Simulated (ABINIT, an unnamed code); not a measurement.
# Quasiparticle gap of Ca2H6Os (Fm-3m) in ABINIT, part 2 of 3

How does a plane-wave GW calculation on Ca2H6Os (Fm-3m) run from the first input to the gap?

ABINIT 10.8.3.22 (patched build); PBEsol and many-body steps on it, plane waves. Known limits of the many-body steps: not at the basis limit; no spin polarisation; d states lean on the start; no spin-orbit coupling; coarse k mesh.

So far. Step 2 (Ground state): The gap is indirect, with the least direct gap 0.007 eV higher.

## 3. Bands along the symmetry lines

Level of this step: DFT, PBEsol, plane waves, norm-conserving pseudopotentials (ABINIT).

The cheap functional maps the bands first; the places of the edges decide which points the dearer methods must see.

run.abi reads:

```
acell 3*1.0 Angstrom
rprim 
  -0.000000000000 3.614821300000 3.614821300000
  3.614821300000 -0.000000000000 3.614821300000
  3.614821300000 3.614821300000 -0.000000000000
ntypat 3
znucl 20 1 76
natom 9
typat 1 1 2 2 2 2 2 2 3
xred 
  0.250000000000 0.250000000000 0.250000000000
  0.750000000000 0.750000000000 0.750000000000
  0.762819760000 0.237180240000 0.237180240000
  0.237180240000 0.762819760000 0.762819760000
  0.237180240000 0.762819760000 0.237180240000
  0.762819760000 0.237180240000 0.762819760000
  0.237180240000 0.237180240000 0.762819760000
  0.762819760000 0.762819760000 0.237180240000
  0.000000000000 0.000000000000 0.000000000000
pp_dirpath "pseudos"
pseudos "Ca.upf, H.upf, Os.upf"
ecut 33
iscf -2
irdden 1
kptopt 0
nkpt 26
kpt 
  0.00000000 0.00000000 0.00000000
  0.12500000 0.00000000 0.12500000
  0.25000000 0.00000000 0.25000000
  0.37500000 0.00000000 0.37500000
  0.50000000 0.00000000 0.50000000
  0.53125000 0.06250000 0.53125000
  0.56250000 0.12500000 0.56250000
  0.59375000 0.18750000 0.59375000
  0.62500000 0.25000000 0.62500000
  0.37500000 0.37500000 0.75000000
  0.28125000 0.28125000 0.56250000
  0.18750000 0.18750000 0.37500000
  0.09375000 0.09375000 0.18750000
  0.00000000 0.00000000 0.00000000
  0.12500000 0.12500000 0.12500000
  0.25000000 0.25000000 0.25000000
  0.37500000 0.37500000 0.37500000
  0.50000000 0.50000000 0.50000000
  0.50000000 0.43750000 0.56250000
  0.50000000 0.37500000 0.62500000
  0.50000000 0.31250000 0.68750000
  0.50000000 0.25000000 0.75000000
  0.50000000 0.18750000 0.68750000
  0.50000000 0.12500000 0.62500000
  0.50000000 0.06250000 0.56250000
  0.50000000 0.00000000 0.50000000
istwfk *1
nband 28
nbdbuf 2
tolwfr 1e-08
nstep 40
prtwf 0
prtvol 0
indata_prefix "in"
outdata_prefix "out"
tmpdata_prefix "tmp"
```

Command:

```
$ abinit run.abi > log
```

Numbers of over 12 decimals in the logs are rounded to 6 here.

The program printed:

```text
.Version 10.8.3.22 of ABINIT. v10.8.2 released Aug 2026.

 Symmetries : space group Fm -3 m (#225); Bravais cF (face-center cubic)
[... echo of the input left out ...]
== DATASET  1 ==================================================================
-   mpi_nproc: 1, omp_nthreads: -1 (-1 if OMP is not activated)

--- !DatasetInfo
iteration_state: {dtset: 1, }
dimensions: {natom: 9, nkpt: 26, mband: 28, nsppol: 1, nspinor: 1, nspden: 1, mpw: 5817, }
cutoff_energies: {ecut:  33.0, pawecutdg:  -1.0, }
electrons: {nelect:   4.20000000E+01, charge:   0.00000000E+00, occopt:   1.00000000E+00, tsmear:   1.00000000E-02, }

 Real(R)+Recip(G) space primitive vectors, cartesian coordinates (Bohr,Bohr^-1):
 R(1)=  0.0000000  6.8310223  6.8310223  G(1)= -0.0731955  0.0731955  0.0731955
 R(2)=  6.8310223  0.0000000  6.8310223  G(2)=  0.0731955 -0.0731955  0.0731955
 R(3)=  6.8310223  6.8310223  0.0000000  G(3)=  0.0731955  0.0731955 -0.0731955
 Unit cell volume ucvol=  6.3751014E+02 bohr^3
 Angles (23,13,12)=  6.00000000E+01  6.00000000E+01  6.00000000E+01 degrees

 getcut: wavevector=  0.0000  0.0000  0.0000  ngfft=  50  50  50
         ecut(hartree)=     33.000   => boxcut(ratio)=   2.00226

--- Pseudopotential description ------------------------------------------------
- Ca Generated using ONCVPSP code by D. R. Hamann
- 20.00000  10.00000  180301                  znucl, zion, pspdat
12 -116133 2 -1 1746                          pspcod,pspxc,lmax,lloc,mmax
     nproj     2     2     2     0
  pspatm : epsatm=   12.46101000
         --- l  ekb(1:nproj) -->
             0   10.054847    0.973777
             1    2.998958    0.458102
             2   -3.447298   -1.091650
 pspatm: atomic psp has been read  and splines computed

- H Generated using ONCVPSP code by D. R. Hamann
-  1.00000   1.00000  180301                  znucl, zion, pspdat
12 -116133 1 -1 1180                          pspcod,pspxc,lmax,lloc,mmax
     nproj     2     1     0     0
  pspatm : epsatm=    0.35585368
         --- l  ekb(1:nproj) -->
[...]
1   -0.494138
 pspatm: atomic psp has been read  and splines computed

- Os Generated using ONCVPSP code by D. R. Hamann
- 76.00000  16.00000  180301                  znucl, zion, pspdat
12 -116133 3 -1 1328                          pspcod,pspxc,lmax,lloc,mmax
     nproj     2     2     2     2
  pspatm : epsatm=   26.11825285
         --- l  ekb(1:nproj) -->
[...]
pspatm: atomic psp has been read  and splines computed

--------------------------------------------------------------------------------

================================================================================
 prteigrs : about to open file out_EIG
 Non-SCF case, kpt    1 (  0.00000  0.00000  0.00000), residuals and eigenvalues=
  4.56E-09  2.60E-09  3.27E-09  7.25E-09  3.86E-09  7.01E-09  2.04E-09  4.11E-09
[...]
Non-SCF case, kpt   26 (  0.50000  0.00000  0.50000), residuals and eigenvalues=
[...]
-2.8707E-02 -3.7975E-03  3.7258E-02  5.2629E-02  1.0370E-01  1.0370E-01
  1.3996E-01  1.6965E-01  1.6965E-01  2.6536E-01  3.0027E-01  3.4337E-01
[...]
--- !ResultsGS
iteration_state: {dtset: 1, }
comment   : Summary of ground state results
lattice_vectors:
- [ -0.0000000,   6.8310223,   6.8310223, ]
- [  6.8310223,  -0.0000000,   6.8310223, ]
- [  6.8310223,   6.8310223,  -0.0000000, ]
lattice_lengths: [   9.66052,    9.66052,    9.66052, ]
lattice_angles: [ 60.000,  60.000,  60.000, ] # degrees, (23, 13, 12)
lattice_volume:   6.3751014E+02
convergence: {deltae:  0.000E+00, res2:  0.000E+00, residm:  9.988E-09, diffor:  0.000E+00, }
etotal    :  -1.82108426E+02
entropy   :   0.00000000E+00
fermie    :   1.69893292E-01
cartesian_stress_tensor: null
pressure_GPa: null
xred      :
- [  2.5000E-01,   2.5000E-01,   2.5000E-01, Ca]
- [  7.5000E-01,   7.5000E-01,   7.5000E-01, Ca]
- [  7.6282E-01,   2.3718E-01,   2.3718E-01,  H]
- [  2.3718E-01,   7.6282E-01,   7.6282E-01,  H]
- [  2.3718E-01,   7.6282E-01,   2.3718E-01,  H]
- [  7.6282E-01,   2.3718E-01,   7.6282E-01,  H]
- [  2.3718E-01,   2.3718E-01,   7.6282E-01,  H]
- [  7.6282E-01,   7.6282E-01,   2.3718E-01,  H]
- [  0.0000E+00,   0.0000E+00,   0.0000E+00, Os]
cartesian_forces: null
force_length_stats: {min: null, max: null, mean: null, }

 Integrated electronic density in atomic spheres:
 ------------------------------------------------
 Atom  Sphere_radius  Integrated_density
[...]
================================================================================

 ----iterations are completed or convergence reached----

 Mean square residual over all n,k,spin=   58.897E-10; max=  99.880E-10
 reduced coordinates (array xred) for    9 atoms
[...]
0.762819760000      0.762819760000      0.237180240000
       0.000000000000      0.000000000000      0.000000000000

 cartesian coordinates (angstrom) at end:
[...]
length scales=  1.889726125908  1.889726125908  1.889726125908 bohr
              =  1.000000000000  1.000000000000  1.000000000000 angstroms
 prteigrs : about to open file out_EIG
 Eigenvalues (hartree) for nkpt=  26  k points:
 kpt#   1, nband= 28, wtk=  1.00000, kpt=  0.0000  0.0000  0.0000 (reduced coord)
[...]
kpt#   2, nband= 28, wtk=  1.00000, kpt=  0.1250  0.0000  0.1250 (reduced coord)
[...]
kpt#   3, nband= 28, wtk=  1.00000, kpt=  0.2500  0.0000  0.2500 (reduced coord)
[...]
kpt#  25, nband= 28, wtk=  1.00000, kpt=  0.5000  0.0625  0.5625 (reduced coord)
[...]
0.34266    0.35240    0.39608    0.39662
 kpt#  26, nband= 28, wtk=  1.00000, kpt=  0.5000  0.0000  0.5000 (reduced coord)
[...]
-0.57256   -0.56587   -0.56587   -0.56517   -0.02871   -0.00380    0.03726    0.05263
   0.10370    0.10370    0.13996    0.16965    0.16965    0.26536    0.30027    0.34337
   0.34403    0.34403    0.39895    0.39927

== END DATASET(S) ==============================================================
================================================================================

 -outvars: echo values of variables after computation  --------
            nband          28
             nkpt          26
          spgroup         225
 [... the other variables as echoed above ...]

 Calculation completed.
```

Numbers from this step:

* gap: 2.596 eV
* k of the valence top: 0.5, 0.25, 0.75
* k of the conduction bottom: 0.5, 0, 0.5
* least direct gap: 2.604 eV

The gap is 2.596 eV, −0.002 eV from the run before at this level.

The electronic bands at the labelled points (eV, zero at the top of the highest filled band):

```csv
point,band 18,band 19,band 20,band 21,band 22,band 23,band 24,band 25
Γ,-2.09,-0.18,-0.18,-0.18,4.36,4.36,4.79,6.58
halfway,-1.95,-0.48,-0.10,-0.10,3.64,3.98,5.39,5.40
X,-1.80,-0.82,-0.01,-0.01,2.60,3.55,4.72,4.74
halfway,-1.71,-0.67,-0.03,-0.01,2.71,3.63,4.46,4.67
U,-1.51,-0.44,-0.07,-0.03,2.94,3.89,4.33,4.50
jump to K,-1.51,-0.44,-0.07,-0.03,2.94,3.89,4.33,4.50
halfway,-1.50,-0.29,-0.17,-0.14,3.92,4.23,4.77,5.36
Γ,-2.09,-0.18,-0.18,-0.18,4.36,4.36,4.79,6.58
halfway,-1.72,-0.30,-0.16,-0.16,4.25,4.25,5.12,5.69
L,-1.34,-0.38,-0.14,-0.14,4.04,4.31,4.31,4.75
halfway,-1.42,-0.23,-0.19,-0.08,3.32,4.24,4.37,4.46
W,-1.71,-0.22,-0.22,0.00,3.08,4.07,4.07,4.40
halfway,-1.75,-0.55,-0.05,0.00,2.81,3.71,4.36,4.60
X,-1.80,-0.82,-0.01,-0.01,2.60,3.55,4.72,4.74
```

## 4. Empty states on the mesh, 2×2×2 mesh, 73 bands

The sums over transitions need many empty states on a uniform mesh; this step solves for them.

run.abi reads:

```
acell 3*1.0 Angstrom
rprim 
  -0.000000000000 3.614821300000 3.614821300000
  3.614821300000 -0.000000000000 3.614821300000
  3.614821300000 3.614821300000 -0.000000000000
ntypat 3
znucl 20 1 76
natom 9
typat 1 1 2 2 2 2 2 2 3
xred 
  0.250000000000 0.250000000000 0.250000000000
  0.750000000000 0.750000000000 0.750000000000
  0.762819760000 0.237180240000 0.237180240000
  0.237180240000 0.762819760000 0.762819760000
  0.237180240000 0.762819760000 0.237180240000
  0.762819760000 0.237180240000 0.762819760000
  0.237180240000 0.237180240000 0.762819760000
  0.762819760000 0.762819760000 0.237180240000
  0.000000000000 0.000000000000 0.000000000000
pp_dirpath "pseudos"
pseudos "Ca.upf, H.upf, Os.upf"
ecut 33
ngkpt 2 2 2
nshiftk 1
shiftk 0 0 0
kptopt 1
chksymbreak 0
iscf -2
irdden 1
istwfk *1
nband 73
nbdbuf 6
tolwfr 1e-09
nstep 60
prtvol 0
indata_prefix "in"
outdata_prefix "out"
tmpdata_prefix "tmp"
```

Command:

```
$ abinit run.abi > log
```

The program printed:

```text
.Version 10.8.3.22 of ABINIT. v10.8.2 released Aug 2026.

 Symmetries : space group Fm -3 m (#225); Bravais cF (face-center cubic)
[... echo of the input left out ...]
== DATASET  1 ==================================================================
-   mpi_nproc: 1, omp_nthreads: -1 (-1 if OMP is not activated)

--- !DatasetInfo
iteration_state: {dtset: 1, }
dimensions: {natom: 9, nkpt: 3, mband: 73, nsppol: 1, nspinor: 1, nspden: 1, mpw: 5817, }
cutoff_energies: {ecut:  33.0, pawecutdg:  -1.0, }
electrons: {nelect:   4.20000000E+01, charge:   0.00000000E+00, occopt:   1.00000000E+00, tsmear:   1.00000000E-02, }

 Real(R)+Recip(G) space primitive vectors, cartesian coordinates (Bohr,Bohr^-1):
 R(1)=  0.0000000  6.8310223  6.8310223  G(1)= -0.0731955  0.0731955  0.0731955
 R(2)=  6.8310223  0.0000000  6.8310223  G(2)=  0.0731955 -0.0731955  0.0731955
 R(3)=  6.8310223  6.8310223  0.0000000  G(3)=  0.0731955  0.0731955 -0.0731955
 Unit cell volume ucvol=  6.3751014E+02 bohr^3
 Angles (23,13,12)=  6.00000000E+01  6.00000000E+01  6.00000000E+01 degrees

 getcut: wavevector=  0.0000  0.0000  0.0000  ngfft=  50  50  50
         ecut(hartree)=     33.000   => boxcut(ratio)=   2.00226

--- Pseudopotential description ------------------------------------------------
- Ca Generated using ONCVPSP code by D. R. Hamann
- 20.00000  10.00000  180301                  znucl, zion, pspdat
12 -116133 2 -1 1746                          pspcod,pspxc,lmax,lloc,mmax
     nproj     2     2     2     0
  pspatm : epsatm=   12.46101000
         --- l  ekb(1:nproj) -->
             0   10.054847    0.973777
             1    2.998958    0.458102
             2   -3.447298   -1.091650
 pspatm: atomic psp has been read  and splines computed

- H Generated using ONCVPSP code by D. R. Hamann
-  1.00000   1.00000  180301                  znucl, zion, pspdat
12 -116133 1 -1 1180                          pspcod,pspxc,lmax,lloc,mmax
     nproj     2     1     0     0
  pspatm : epsatm=    0.35585368
         --- l  ekb(1:nproj) -->
[...]
1   -0.494138
 pspatm: atomic psp has been read  and splines computed

- Os Generated using ONCVPSP code by D. R. Hamann
- 76.00000  16.00000  180301                  znucl, zion, pspdat
12 -116133 3 -1 1328                          pspcod,pspxc,lmax,lloc,mmax
     nproj     2     2     2     2
  pspatm : epsatm=   26.11825285
         --- l  ekb(1:nproj) -->
[...]
pspatm: atomic psp has been read  and splines computed

--------------------------------------------------------------------------------

================================================================================
 prteigrs : about to open file out_EIG
 Non-SCF case, kpt    1 (  0.00000  0.00000  0.00000), residuals and eigenvalues=
  3.63E-10  2.32E-10  5.36E-10  8.86E-10  5.94E-10  3.62E-10  2.30E-10  2.76E-10
[...]
6.60E-05
 -2.9098E+00 -1.4187E+00 -1.4187E+00 -1.4187E+00 -1.2638E+00 -1.2622E+00
 -5.7168E-01 -5.7168E-01 -5.7168E-01 -5.6639E-01 -5.6639E-01 -5.6639E-01
 -8.9993E-02  2.3717E-02  2.3717E-02  9.3110E-02  9.3110E-02  9.3110E-02
[...]
1.0956E+00  1.0956E+00  1.0956E+00  1.1008E+00  1.1375E+00  1.1375E+00
  1.1375E+00  1.2696E+00  1.2696E+00  1.3030E+00  1.3030E+00  1.3030E+00
  1.3167E+00
 prteigrs : prtvol=0 or 1, do not print more k-points.

--- !ResultsGS
iteration_state: {dtset: 1, }
comment   : Summary of ground state results
lattice_vectors:
- [ -0.0000000,   6.8310223,   6.8310223, ]
- [  6.8310223,  -0.0000000,   6.8310223, ]
- [  6.8310223,   6.8310223,  -0.0000000, ]
lattice_lengths: [   9.66052,    9.66052,    9.66052, ]
lattice_angles: [ 60.000,  60.000,  60.000, ] # degrees, (23, 13, 12)
lattice_volume:   6.3751014E+02
convergence: {deltae:  0.000E+00, res2:  0.000E+00, residm:  9.931E-10, diffor:  0.000E+00, }
etotal    :  -1.82108426E+02
entropy   :   0.00000000E+00
fermie    :   1.69893292E-01
cartesian_stress_tensor: null
pressure_GPa: null
xred      :
- [  2.5000E-01,   2.5000E-01,   2.5000E-01, Ca]
- [  7.5000E-01,   7.5000E-01,   7.5000E-01, Ca]
- [  7.6282E-01,   2.3718E-01,   2.3718E-01,  H]
- [  2.3718E-01,   7.6282E-01,   7.6282E-01,  H]
- [  2.3718E-01,   7.6282E-01,   2.3718E-01,  H]
- [  7.6282E-01,   2.3718E-01,   7.6282E-01,  H]
- [  2.3718E-01,   2.3718E-01,   7.6282E-01,  H]
- [  7.6282E-01,   7.6282E-01,   2.3718E-01,  H]
- [  0.0000E+00,   0.0000E+00,   0.0000E+00, Os]
cartesian_forces: null
force_length_stats: {min: null, max: null, mean: null, }

 Integrated electronic density in atomic spheres:
 ------------------------------------------------
 Atom  Sphere_radius  Integrated_density
[...]
================================================================================

 ----iterations are completed or convergence reached----

 Mean square residual over all n,k,spin=   45.830E-11; max=  99.311E-11
 reduced coordinates (array xred) for    9 atoms
[...]
0.762819760000      0.762819760000      0.237180240000
       0.000000000000      0.000000000000      0.000000000000

 cartesian coordinates (angstrom) at end:
    1      1.807411     1.807411     1.807411
    2      5.422232     5.422232     5.422232
    3      1.714728     3.614821     3.614821
[...]
8      3.614821     3.614821     5.514914
    9      0.000000     0.000000     0.000000
 length scales=  1.889726125908  1.889726125908  1.889726125908 bohr
              =  1.000000000000  1.000000000000  1.000000000000 angstroms
 prteigrs : about to open file out_EIG
 Eigenvalues (hartree) for nkpt=   3  k points:
 kpt#   1, nband= 73, wtk=  0.12500, kpt=  0.0000  0.0000  0.0000 (reduced coord)
[...]
1.02746    1.06485    1.06485    1.06485    1.09565    1.09565    1.09565    1.10081
   1.13753    1.13753    1.13753    1.26960    1.26960    1.30296    1.30298    1.30300
   1.31669
 prteigrs : prtvol=0 or 1, do not print more k-points.

== END DATASET(S) ==============================================================
================================================================================

 -outvars: echo values of variables after computation  --------
            nband          73
             nkpt           3
          spgroup         225
 [... the other variables as echoed above ...]

 Calculation completed.
```

Numbers from this step:

```yaml
gap: 2.604 eV
k_of_the_valence_top: 0.5, 0.5, 0
k_of_the_conduction_bottom: 0.5, 0.5, 0
least_direct_gap: 2.604 eV
k_points_computed: 3
lowest_point_of_the_top_converged_band_above_the_valence_top: 26.34 eV
```

On this mesh the gap is 2.604 eV.

## 5. Screening, 2×2×2 mesh, 67 bands, screening to 98 eV

The RPA dielectric matrix is built and inverted for each q.

This step: RPA screening on PBEsol, plane waves, norm-conserving pseudopotentials.

run.abi, as its differences from that of step 4:

```diff
@@ -27,10 +27,11 @@
 chksymbreak 0
-iscf -2
-irdden 1
 istwfk *1
-nband 73
-nbdbuf 6
-tolwfr 1e-09
-nstep 60
-prtvol 0
+occopt 1
+irdwfk 1
+optdriver 3
+nband 67
+ecuteps 3.6
+inclvkb 2
+awtr 1
+symchi 1
 indata_prefix "in"
```

Command:

```
$ abinit run.abi > log
```

The program printed:

```text
.Version 10.8.3.22 of ABINIT. v10.8.2 released Aug 2026.

 Symmetries : space group Fm -3 m (#225); Bravais cF (face-center cubic)
[... echo of the input left out ...]
== DATASET  1 ==================================================================
-   mpi_nproc: 1, omp_nthreads: -1 (-1 if OMP is not activated)

--- !DatasetInfo
iteration_state: {dtset: 1, }
dimensions: {natom: 9, nkpt: 3, mband: 67, nsppol: 1, nspinor: 1, nspden: 1, mpw: 5817, }
cutoff_energies: {ecut:  33.0, pawecutdg:  -1.0, }
electrons: {nelect:   4.20000000E+01, charge:   0.00000000E+00, occopt:   1.00000000E+00, tsmear:   1.00000000E-02, }

 SCREENING: Calculation of the susceptibility and dielectric matrices

 Based on a program developped by R.W. Godby, V. Olevano, G. Onida, and L. Reining.
 Incorporated in ABINIT by V. Olevano, G.-M. Rignanese, and M. Torrent.
.Using double precision arithmetic ; gwpc =  8

[... cell and pseudopotentials left out ...]
--------------------------------------------------------------------------------

 ==== K-mesh for the wavefunctions ====
 Number of points in the irreducible wedge :     3
[... list of points left out ...]
 Together with 48 symmetry operations and time-reversal symmetry
 yields     8 points in the full Brillouin Zone.

 ==== Q-mesh for the screening function ====
 Number of points in the irreducible wedge :     3
[... list of points left out ...]
 Together with 48 symmetry operations and time-reversal symmetry
 yields     8 points in the full Brillouin Zone.

 setmesh: FFT mesh size selected  =    36x   36x   36
          total number of points  =        46656

 vcoul_init : cutoff-mode = AUXILIARY_FUNCTION
 q-points for optical limit:   1
     1)      0.000010    0.000020    0.000030

- screening: taking advantage of time-reversal symmetry
- Maximum band index for partially occupied states nbvw = 21
- Remaining bands to be divided among processors   nbcw = 46
- Number of bands treated by each node ~46

 Number of electrons calculated from density =   42.0000; Expected =   42.0000
 average of density, n =  0.065881
 r_s =    1.5360
 omega_plasma =   24.7592 [eV]

 calculating chi0 at frequencies [eV] :
  1    0.000000E+00    0.000000E+00
  2    0.000000E+00    2.475921E+01

--------------------------------------------------------------------------------
  q-point number  1        q = ( 0.000000, 0.000000, 0.000000) [r.l.u.]
--------------------------------------------------------------------------------
[... chi0 elements left out ...]
 For q-point:  0.000010 0.000020 0.000030
  dielectric constant =   4.7275
  dielectric constant without local fields =   5.7079

  Average fulfillment of the sum rule on Im[epsilon] for q-point    1 :     46.90  [%]
[... wings left out ...]
  q-point number  2        q = ( 0.500000, 0.000000, 0.000000) [r.l.u.]
--------------------------------------------------------------------------------
[... chi0 elements left out ...]
  Average fulfillment of the sum rule on Im[epsilon] for q-point    2 :     56.61  [%]

 [... 1 further q-points ...]
```

Numbers from this step:

* ε∞ with local fields, on this mesh, along the program's q direction: 4.728
* the same without local fields: 5.708
* plasma frequency: 24.76 eV
* plane waves in the screening matrix: 181

Local fields lower ε∞ by 17 %. On a Γ-centred mesh this coarse the value itself is usually too large, while a short band sum pulls it down.

(Part 2 of 3 ends here.)

[Paths, hosts, dates, memory and timing lines, banners, echoed tables and standing remarks are left out of the program output.]

[Logs are printed without paths, hosts, clocks, repeated set-up lines and the standing remarks that a program may print on its own settings, such as how far it seeks lower states.]

[Runs of the session that timed out or met a known fault of the program may be left out.]

[Hosts, paths, dates, database ids (printed as entryN), source tags and the programs' standing remarks are cut or masked in the printed files.]

[G0W0 gaps are taken among the corrected bands and points alone; a level outside them can change the order at an edge.]

[Where the unnamed code stands beside ABINIT at settings called matched, ABINIT's density can come from a denser mesh and the files from another edition; pairs whose starting gaps differed by over 0.03 eV were left out, so agreement reads better than it is.]
